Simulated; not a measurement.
# Where Ta_B puts its levels in the gap of BP (F-43m)

Wanted: the transition levels of a substitutional impurity in BP (F-43m), from a cell of 54 host atoms with 1 B taken out and 1 Ta put in.

Method: place-levels on r2SCAN runs: charge-transition levels and formation energies with image-charge correction and potential alignment at the atomic sites; PAW set soft_1.

In doubt: warnings of the run leave room for a lower electronic state (in some of the runs), so energies may not be the lowest and differences between runs may mislead.

## Step 1: The starting structure

The cell holds 54 atoms: 26 B, 27 P and 1 Ta. Cell: a = 9.623 Å, b = 9.623 Å, c = 9.623 Å, α = 60.0°, β = 60.0°, γ = 60.0°. It derives from BP (space group F-43m). Nearest the centre at fractional (0.667, 0.333, 0.667): Ta47 at 0.00 Å, P22 at 1.96 Å, P40 at 1.96 Å, P24 at 1.96 Å, P28 at 1.96 Å, B41 at 3.21 Å, B35 at 3.21 Å, B29 at 3.21 Å.

Coordinates:

```xyz
54
Lattice="0.0000 6.8046 6.8046 6.8046 0.0000 6.8046 6.8046 6.8046 0.0000" Properties=species:S:1:pos:R:3 pbc="T T T"
B     0.0000    0.0000    0.0000
P     3.4023    3.4023    3.4023
B     2.2682    2.2682    0.0000
P     5.6705    5.6705    3.4023
B     4.5364    4.5364    0.0000
P     7.9386    7.9386    3.4023
B     2.2682    0.0000    2.2682
P     5.6705    3.4023    5.6705
B     4.5364    2.2682    2.2682
P     7.9386    5.6705    5.6705
B     6.8046    4.5364    2.2682
P    10.2068    7.9386    5.6705
B     4.5364    0.0000    4.5364
P     7.9386    3.4023    7.9386
B     6.8046    2.2682    4.5364
P    10.2068    5.6705    7.9386
B     9.0727    4.5364    4.5364
P    12.4750    7.9386    7.9386
B     0.0000    2.2682    2.2682
P     3.4023    5.6705    5.6705
B     2.2682    4.5364    2.2682
P     5.6705    7.9386    5.6705
B     4.5364    6.8046    2.2682
P     7.9386   10.2068    5.6705
B     2.2682    2.2682    4.5364
P     5.6705    5.6705    7.9386
B     4.5364    4.5364    4.5364
P     7.9386    7.9386    7.9386
B     6.8046    6.8046    4.5364
P    10.2068   10.2068    7.9386
B     4.5364    2.2682    6.8046
P     7.9386    5.6705   10.2068
B     6.8046    4.5364    6.8046
P    10.2068    7.9386   10.2068
B     9.0727    6.8046    6.8046
P    12.4750   10.2068   10.2068
B     0.0000    4.5364    4.5364
P     3.4023    7.9386    7.9386
B     2.2682    6.8046    4.5364
P     5.6705   10.2068    7.9386
B     4.5364    9.0727    4.5364
P     7.9386   12.4750    7.9386
B     2.2682    4.5364    6.8046
P     5.6705    7.9386   10.2068
B     4.5364    6.8046    6.8046
P     7.9386   10.2068   10.2068
Ta    6.8046    9.0727    6.8046
P    10.2068   12.4750   10.2068
B     4.5364    4.5364    9.0727
P     7.9386    7.9386   12.4750
B     6.8046    6.8046    9.0727
P    10.2068   10.2068   12.4750
B     9.0727    9.0727    9.0727
P    12.4750   12.4750   12.4750
```

Screening for the image-charge correction: ε∞ = 9.31, ε0 = 9.42, computed on the host (DFPT, PBEsol, on the r2SCAN cell), and a cell off the functional's own equilibrium shifts the ionic part.

The cell's shortest repeat is 9.6 Å.

## Step 2: What was run first

A transition level is the Fermi level at which two charge states cost the same, so each charge needs its own total energy, at its own relaxed structure.

Random displacements of about 0.05 Å break the site symmetry at the start, so that the relaxation can reach a distorted minimum if there is one. Forces are taken on a 2×2×2 shifted mesh. The cell holds 1 electron more than the neutral one, with a uniform background that keeps it neutral on the whole. The electron count is odd, so at least one spin is unpaired; this run locks the moment at 1 μB.

The sampling was tested on the host first: at the k-points planned (1x1x1 shifted 0.25 0.25 0.25) its energy lies 0.152 eV an atom from the dense-mesh value, so the final energies take a denser sampling.

One state's input; the others differ in charge, spin, start and seed, and in occupations where the table says so.

qm1_M1.relax/input.yaml reads:

```yaml
crystal:
  lattice:
    - [0.0, 2.26818541, 2.26818541]
    - [2.26818541, 0.0, 2.26818541]
    - [2.26818541, 2.26818541, 0.0]
  atoms:
    - { symbol: B, position: [0.0, 0.0, 0.0] }
    - { symbol: P, position: [0.75, 0.75, 0.75] }
  supercell: [3, 3, 3]
  defects: [{ substitution: { at: 46, symbol: Ta } }]
total_charge: -1
basis:
  ecutwfc: 500
  xc_grid: 2
hamiltonian:
  xc: r2scan
  pseudopotentials: { kind: paw, paw: { folder: soft_1 } }
kpoints:
  mp_grid: { grid: [2, 2, 2], shift: [0.5, 0.5, 0.5] }
magnetization:
  spin_polarized: true
  initial_magnetization: 1
  spin_locking: { lock_magnetization: hard }
scf:
  occupations: { method: fixed }
  max_iter: 60
output:
  forces: true
  charged_corrections: { epsilon: 9.31, static_epsilon: 9.42 }
relax:
  f_tol: 0.02
  max_steps: 80
  random_displacement: { amplitude: 0.05, seed: 9453 }
checkpoint:
  write: "../qm1_M1.relax.run"
  compress: false
  write_wavefunctions: true
  write_every: 100000
```

On the command line:

```
$ dft run input.yaml --threads 4 --pin off --max-ram 7536MiB --backend cpu --events-out ev --progress --plain --runs-dir out
```

The run of this state that the levels use, under r2SCAN:

qm1_M1.point/input.yaml reads:

```yaml
crystal:
  checkpoint: "../qm1_M1.relax.run"
  host: checkpoint
total_charge: -1
basis:
  ecutwfc: 500
  xc_grid: 2
hamiltonian:
  xc: r2scan
  pseudopotentials: { kind: paw, paw: { folder: soft_1 } }
kpoints:
  mp_grid: { grid: [2, 2, 2], shift: [0.5, 0.5, 0.5] }
magnetization:
  spin_polarized: true
  initial_magnetization: 1
  spin_locking: { lock_magnetization: hard }
scf:
  occupations: { method: fixed }
  max_iter: 60
output:
  forces: true
  eigenvalues: true
  charged_corrections:
    epsilon: 9.31
    static_epsilon: 9.42
    defect_position: [0.666667, 0.333333, 0.666667]
  eigenstates: { localisation: true }
  populations: true
  efg: {}
checkpoint:
  read: "../qm1_M1.relax.run"
  write: "../qm1_M1.point.run"
  compress: false
  write_wavefunctions: false
  write_every: 100000
```

Relaxations under r2SCAN at a 2×2×2 shifted mesh; times on 4 threads of Arm Neoverse V1, shared host:

```csv
charge,moment (μB),occupations,outcome,steps,largest displacement against the far atoms (Å),time
−1,1,fixed,converged,11,0.36,11 min
0,0,fixed,converged,11,0.39,5.2 min
+1,1,fixed,converged,8,0.37,9 min
+2,0,fixed,converged,7,0.38,3.3 min
0,2,fixed,converged,5,0.33,5.6 min
+2,2,fixed,converged,17,0.36,18 min
```

Single points under r2SCAN at a 2×2×2 shifted mesh; times on 4 threads of Arm Neoverse V1, shared host:

```csv
charge,moment (μB),occupations,outcome,time
−1,1,fixed,converged,56 s
0,0,fixed,converged,28 s
+1,1,fixed,converged,58 s
+2,0,fixed,converged,24 s
0,2,fixed,converged,62 s
+2,2,fixed,converged,57 s
```

Distances (Å) from Ta47 to the nearest atoms after relaxation with r2SCAN:

```csv
charge,moment (μB),1.,2.,3.,4.,5.,6.
−1,1,P 2.25,P 2.26,P 2.26,P 2.26,B 3.20,B 3.20
0,0,P 2.25,P 2.27,P 2.27,P 2.28,B 3.17,B 3.19
0,2,P 2.27,P 2.27,P 2.27,P 2.27,B 3.24,B 3.24
+1,1,P 2.28,P 2.29,P 2.29,P 2.29,B 3.21,B 3.21
+2,0,P 2.29,P 2.30,P 2.30,P 2.31,B 3.22,B 3.23
+2,2,P 2.29,P 2.30,P 2.30,P 2.30,B 3.22,B 3.22
```

## Step 3: place-levels, r2SCAN

A charged cell interacts with its images and the background, and its potential has another zero than the host's. place-levels removes the first by a point-charge model, screened by the static dielectric constant since the ions have relaxed around the charge, and the second by comparing potentials at atoms far from the defect.

The host is a run of the defect-free crystal in the same cutoffs, grids and k-points, so that basis and sampling errors cancel in part in the differences. The host is run in a cell of 2 atoms on a matching mesh. Its band edges are searched through the zone by a band path, so the gap is smaller than, or equal to, that on the mesh. Chemical potentials are energies per atom of B (alpha-rhombohedral (B12)) and Ta (bcc), run with the same functional and cutoff.

levels.point.yaml reads:

```yaml
host:
  run: host.point.run
states: [qm1_M1.point.run, q0.point.run, qp1_M1.point.run, qp2.point.run, q0_M2.point.run, qp2_M2.point.run]
geometry_from:
  qm1_M1.point.run: qm1_M1.relax.run
  q0.point.run: q0.relax.run
  qp1_M1.point.run: qp1_M1.relax.run
  qp2.point.run: qp2.relax.run
  q0_M2.point.run: q0_M2.relax.run
  qp2_M2.point.run: qp2_M2.relax.run
  host.point.run: host.relax.run
chemical_potentials:
  B:
    energy: -156.554104
    dataset: <sha256 of the dataset>
  Ta:
    energy: -9945.170238
    dataset: "<sha256 of the dataset>"
epsilon: 9.31
static_epsilon: 9.42
vertical:
  - { from: qm1_M1.point.run, to: qm1_M1.point_neutral.run }
  - { from: qp1_M1.point.run, to: qp1_M1.point_neutral.run }
  - { from: qp2.point.run, to: qp2.point_neutral.run }
  - { from: qp2_M2.point.run, to: qp2_M2.point_neutral.run }
```

On the command line:

```
$ dft place-levels levels.point.yaml -- --threads 4 --pin off --max-ram 7536MiB
```

Numbers of over 12 decimals in the logs are rounded to 6 here.

What it wrote:

```text
[... repeated set-up lines and file paths are left out, and long positions are rounded to six places ...]
(+2/+1) 0.006 eV beneath the valence edge (-0.327 eV without the band-filling correction), in the valence band
(+1/0) 0.502 eV above the valence edge, 0.905 eV under the conduction edge
(0/-1) 1.458 eV above the valence edge (+1.708 eV without the band-filling correction), in the conduction band
formation energy of charge +2: +5.751 eV with the Fermi level at the valence edge
formation energy of charge +1: +5.745 eV with the Fermi level at the valence edge
formation energy of charge 0: +6.247 eV with the Fermi level at the valence edge
formation energy of charge -1: +7.705 eV with the Fermi level at the valence edge
vertical -1 to 0: no energy, since no alignment is typed
  the change from vertical[0].from (qm1_M1.point.run) to vertical[0].to (qm1_M1.point_neutral.run): by its spins about the atoms it stands at 0.656 0.320 0.655, with an rms radius of about 1.5 Å (0.9 0.9 0.9 Å across the planes of the cell's vectors); [...]
vertical +1 to 0: no energy, since no alignment is typed
  the change from vertical[1].from (qp1_M1.point.run) to vertical[1].to (qp1_M1.point_neutral.run): by its potential at epsilon 9.31 it stands at 0.642 0.309 0.641, with an rms radius of about 2.2 Å (1.3 1.3 1.3 Å across the planes of the cell's vectors); [...]
vertical +2 to 0: no energy, since no alignment is typed
  the change from vertical[2].from (qp2.point.run) to vertical[2].to (qp2.point_neutral.run): by its potential at epsilon 9.31 it stands at 0.638 0.304 0.638, with an rms radius of about 2.0 Å (1.2 1.2 1.2 Å across the planes of the cell's vectors); [...]
vertical +2 to 0: no energy, since no alignment is typed
  the change from vertical[3].from (qp2_M2.point.run) to vertical[3].to (qp2_M2.point_neutral.run): by its potential at epsilon 9.31 it stands at 0.634 0.293 0.632, with an rms radius of about 3.1 Å (1.8 1.8 1.8 Å across the planes of the cell's vectors); [...]
  edges by r2scan, gap 1.407 eV; the host is sampled to repeats of 19.25 Å
  the defect's cells are sampled to repeats of 19.25 Å, like sampling
  charge +2: -34551.5935 eV with its correction of +1.812 eV, at epsilon 9.42, aligned at sites: +0.3913 eV, mean over 19 atomic sites at or beyond 4.81 Å from the defect at [0.6667, 0.3333, 0.6667], with +0.000000 for the charge's moments and without [...]
  charge +1: -34542.6914 eV with its correction of +0.675 eV, at epsilon 9.42, aligned at sites: +0.4175 eV, mean over 19 atomic sites at or beyond 4.81 Å from the defect at [0.6667, 0.3333, 0.6667], with +0.000000 for the charge's moments and without [...]
  charge 0: +0.000 eV for its dipole among its images, +0.000 omitted
  charge -1: -34522.0226 eV with its correction of -0.227 eV, at epsilon 9.42, aligned at sites: +0.4845 eV, mean over 19 atomic sites at or beyond 4.81 Å from the defect at [0.6667, 0.3333, 0.6667], with +0.000000 for the charge's moments and without [...]
  charge +2: states[5] (qp2_M2.point.run) stands 0.632 eV higher, with a moment of 2.00 μB against 0.00
  charge 0: states[1] (q0.point.run) stands 0.286 eV higher, with a moment of 0.00 μB against 2.00
  of states[3] (qp2.point.run): it parts from the run that its charge is read beside by 2 carriers, of which the mean alone is read, by its potential at epsilon 9.31, taken for that of held ions (one typed too small widens it): that is narrow, but one of them [...]
  of states[2] (qp1_M1.point.run): its alignment with the host at atomic sites is doubtful: the mean over the far sites moves by -0.0501 eV from their farther parts to their nearer, more than 0.05 eV. [...]
  of states[4] (q0_M2.point.run): its alignment with the host at atomic sites is doubtful: the mean over the far sites moves by +0.0605 eV from their farther parts to their nearer, more than 0.05 eV. [...]
  of states[0] (qm1_M1.point.run): a band-filling correction moves a carrier to the host's band edge, which changes its energy by -0.250 eV; [...]
  of states[5] (qp2_M2.point.run): it parts from the run at its places by a charge that spreads by about 1.8 Å along one vector (1.4 Å or more is wide), by its potential at epsilon 9.31, taken for that of held ions (one typed too small widens it), where the [...]
  of states[1] (q0.point.run): band_overlap_at_count; of the run under geometry_from: band_overlap_at_count
  of vertical[0].from (qm1_M1.point.run): band_overlap_at_count; stability_check_not_made; of the run under geometry_from: band_overlap_at_count
  of vertical[0].to (qm1_M1.point_neutral.run): band_overlap_at_count; minimisation_begun
  of vertical[1].from (qp1_M1.point.run): band_overlap_at_count; stability_check_not_made; of the run under geometry_from: band_overlap_at_count
  of vertical[1].to (qp1_M1.point_neutral.run): band_overlap_at_count; minimisation_begun
  of vertical[2].from (qp2.point.run): it parts from the run that its charge is read beside by 2 carriers, of which the mean alone is read, by its potential at epsilon 9.31, taken for that of held ions (one typed too small widens it): that is narrow, but one [...]
  of vertical[2].to (qp2.point_neutral.run): band_overlap_at_count; minimisation_begun
  of vertical[3].from (qp2_M2.point.run): its moments are held at its close (magnetization.spin_locking), by a field of 0.421 eV a Bohr magneton, and its energy and levels are of the state that this holds: a run that lets them go can end lower; [...]
  of vertical[3].to (qp2_M2.point_neutral.run): band_overlap_at_count
```

Elapsed: 0.7 s, on 4 threads of Arm Neoverse V1, shared host.

Levels between the charges placed, in eV above the valence top:

```csv
,gap (eV),(+2/+1),(+1/0),(0/−1)
r2SCAN,1.41,-0.01,0.50,1.46
```

Corrections by state:

```csv
charge,moment (μB),image terms and alignment (eV),band filling (eV),ε used,"over the lowest of its charge, as the program ranks them, band filling apart (eV)"
+2,0.0,1.812,-0.321,9.42,0.000
+1,1.0,0.675,-,9.42,0.000
0,2.0,0.000,-,-,0.000
−1,1.0,-0.227,-0.250,9.42,0.000
+2,2.0,1.626,-,9.42,0.632
0,0.0,0.000,-,-,0.286
```

The charged structures listed were also run neutral, and place-levels reads from each pair, by the potential or the spins, how wide the charge is by which they differ; that can be the carrier of either run.

```csv
charge,rms radius (Å),spread where it is widest against the cell (Å),wide from (Å),reading
+2,2.0,1.17,1.36,narrow
+1,2.2,1.29,1.36,narrow
−1,1.5,0.87,1.36,narrow
```

The neutral runs of these pairs need not share the spin of the lowest neutral state, and very wide values only mean spread over the cell.

From the program's caveats on the states, each cut to its opening words:

- charge +2: it parts from the run that its charge is read beside by 2 carriers, of which the mean alone is read, by its potential at epsilon 9.31, taken for that of held [...]
- charge +2: a band-filling correction moves a carrier to the host's band edge, which changes its energy by -0.321 eV
- charge +2: its alignment with the host at atomic sites is doubtful: the mean over the far sites moves by -0.1698 eV from their farther parts to their nearer, more than [...]
- charge +1 (1 μB): its alignment with the host at atomic sites is doubtful: the mean over the far sites moves by -0.0501 eV from their farther parts to their nearer, more than [...]
- charge +1 (1 μB), −1 (1 μB), +2 (2 μB), 0: filled levels lie above empty ones at the fixed electron count
- charge +1 (1 μB), 0 (2 μB), −1 (1 μB), +2 (2 μB): flagged: stability check not made
- charge 0 (2 μB): its alignment with the host at atomic sites is doubtful: the mean over the far sites moves by +0.0605 eV from their farther parts to their nearer, more than [...]
- charge −1 (1 μB): a band-filling correction moves a carrier to the host's band edge, which changes its energy by -0.250 eV
- charge −1 (1 μB): its alignment with the host at atomic sites is doubtful: the mean over the far sites moves by +0.0866 eV from their farther parts to their nearer, more than [...]
- charge +2 (2 μB): it parts from the run at its places by a charge that spreads by about 1.8 Å along one vector (1.4 Å or more is wide), by its potential at epsilon 9.31, taken [...]
- charge +2 (2 μB): its alignment with the host at atomic sites is doubtful: the mean over the far sites moves by -0.0670 eV from their farther parts to their nearer, more than [...]
- charge +2 (2 μB): its moments are held at its close (magnetization.spin_locking), by a field of 0.421 eV a Bohr magneton, and its energy and levels are of the state that this [...]

Chemical potentials of the elements' reference phases, run alike. Formation energies (elemental references), with the Fermi level at the valence top and at the conduction bottom (gap 1.41 eV):

```csv
charge,at valence top (eV),at conduction bottom (eV),correction included (eV)
+2,5.75,8.57,1.49
+1,5.74,7.15,0.67
0,6.25,6.25,0.00
−1,7.70,6.30,-0.48
```

(Fermi level (eV), lowest formation energy (eV)): (0.00, 5.74), (0.13, 5.87), (0.26, 6.00), (0.38, 6.13), (0.51, 6.25), (0.64, 6.25), (0.77, 6.25), (0.90, 6.25), (1.02, 6.25), (1.15, 6.25), (1.28, 6.25), (1.41, 6.25)

## Step 4: What came out

```yaml
gap_of_the_host: 1.41 eV (r2SCAN)
level_plus_2_plus_1: 0.01 eV below the valence top (-0.33 eV above the valence top without the band-filling term)
level_plus_1_over_0: 0.50 eV above the valence top
level_0_minus_1: 1.46 eV above the valence top, past the conduction bottom (1.71 eV above the valence top without the band-filling term)
lowest_of_the_charges_placed_just_above_the_valence_top_0p02_ev: +1
lowest_of_the_charges_placed_just_below_the_conduction_bottom_0p02_ev: 0
lowest_formation_energy_at_mid_gap_of_the_charges_run_elemental_references: 6.25 eV
```

Of the charges placed (−1, 0, +1 and +2), the lowest changes at 0.50 eV (+1/0) above the valence top, in a gap of 1.41 eV. (+1/0) lies nearer to a band edge than the share of the finite-size correction in it (0.67 eV), and that correction holds for a localised charge alone. States placed: +2 at 0 μB and 2 μB; +1 at 1 μB; 0 at 2 μB and 0 μB; −1 at 1 μB. Other spin states or structures, where not listed, weren't placed. The program finds carriers beyond a band edge of the host and adds a band-filling term at charge −1 (-0.25 eV) and +2 (-0.32 eV); steps to such a charge show no bound level, and a defect level inside a band would be read the same way. Corrections reach 1.8 eV, so the cell is small for these charges and their levels are rough. Ta is taken at its element; compounds, which aren't counted here, bound the chemical potentials and would shift these formation energies. The program doubts the alignment of potentials for at least one state, a sign that the cell is small. What this leaves open: r2SCAN makes the gap too small and tends to spread out bound carriers; spin–orbit coupling, which can matter with heavy atoms, is left out.

[Logs are printed without paths, hosts, clocks, repeated set-up lines and the standing remarks that a program may print on its own settings, such as how far it seeks lower states.]

[Hosts, paths, dates, database ids (printed as entryN), source tags and the programs' standing remarks are cut or masked in the printed files.]

[Where a table of states has a column of steps, it counts the stored structures, which are thinned; the runs took as many ionic steps or more.]

[A defect's name tells the site on which it was built; relaxed atoms can leave that site.]

[For some hosts the program warned that the k-mesh of the response run may be too coarse for force constants and the static dielectric constant; such warnings are not shown here.]
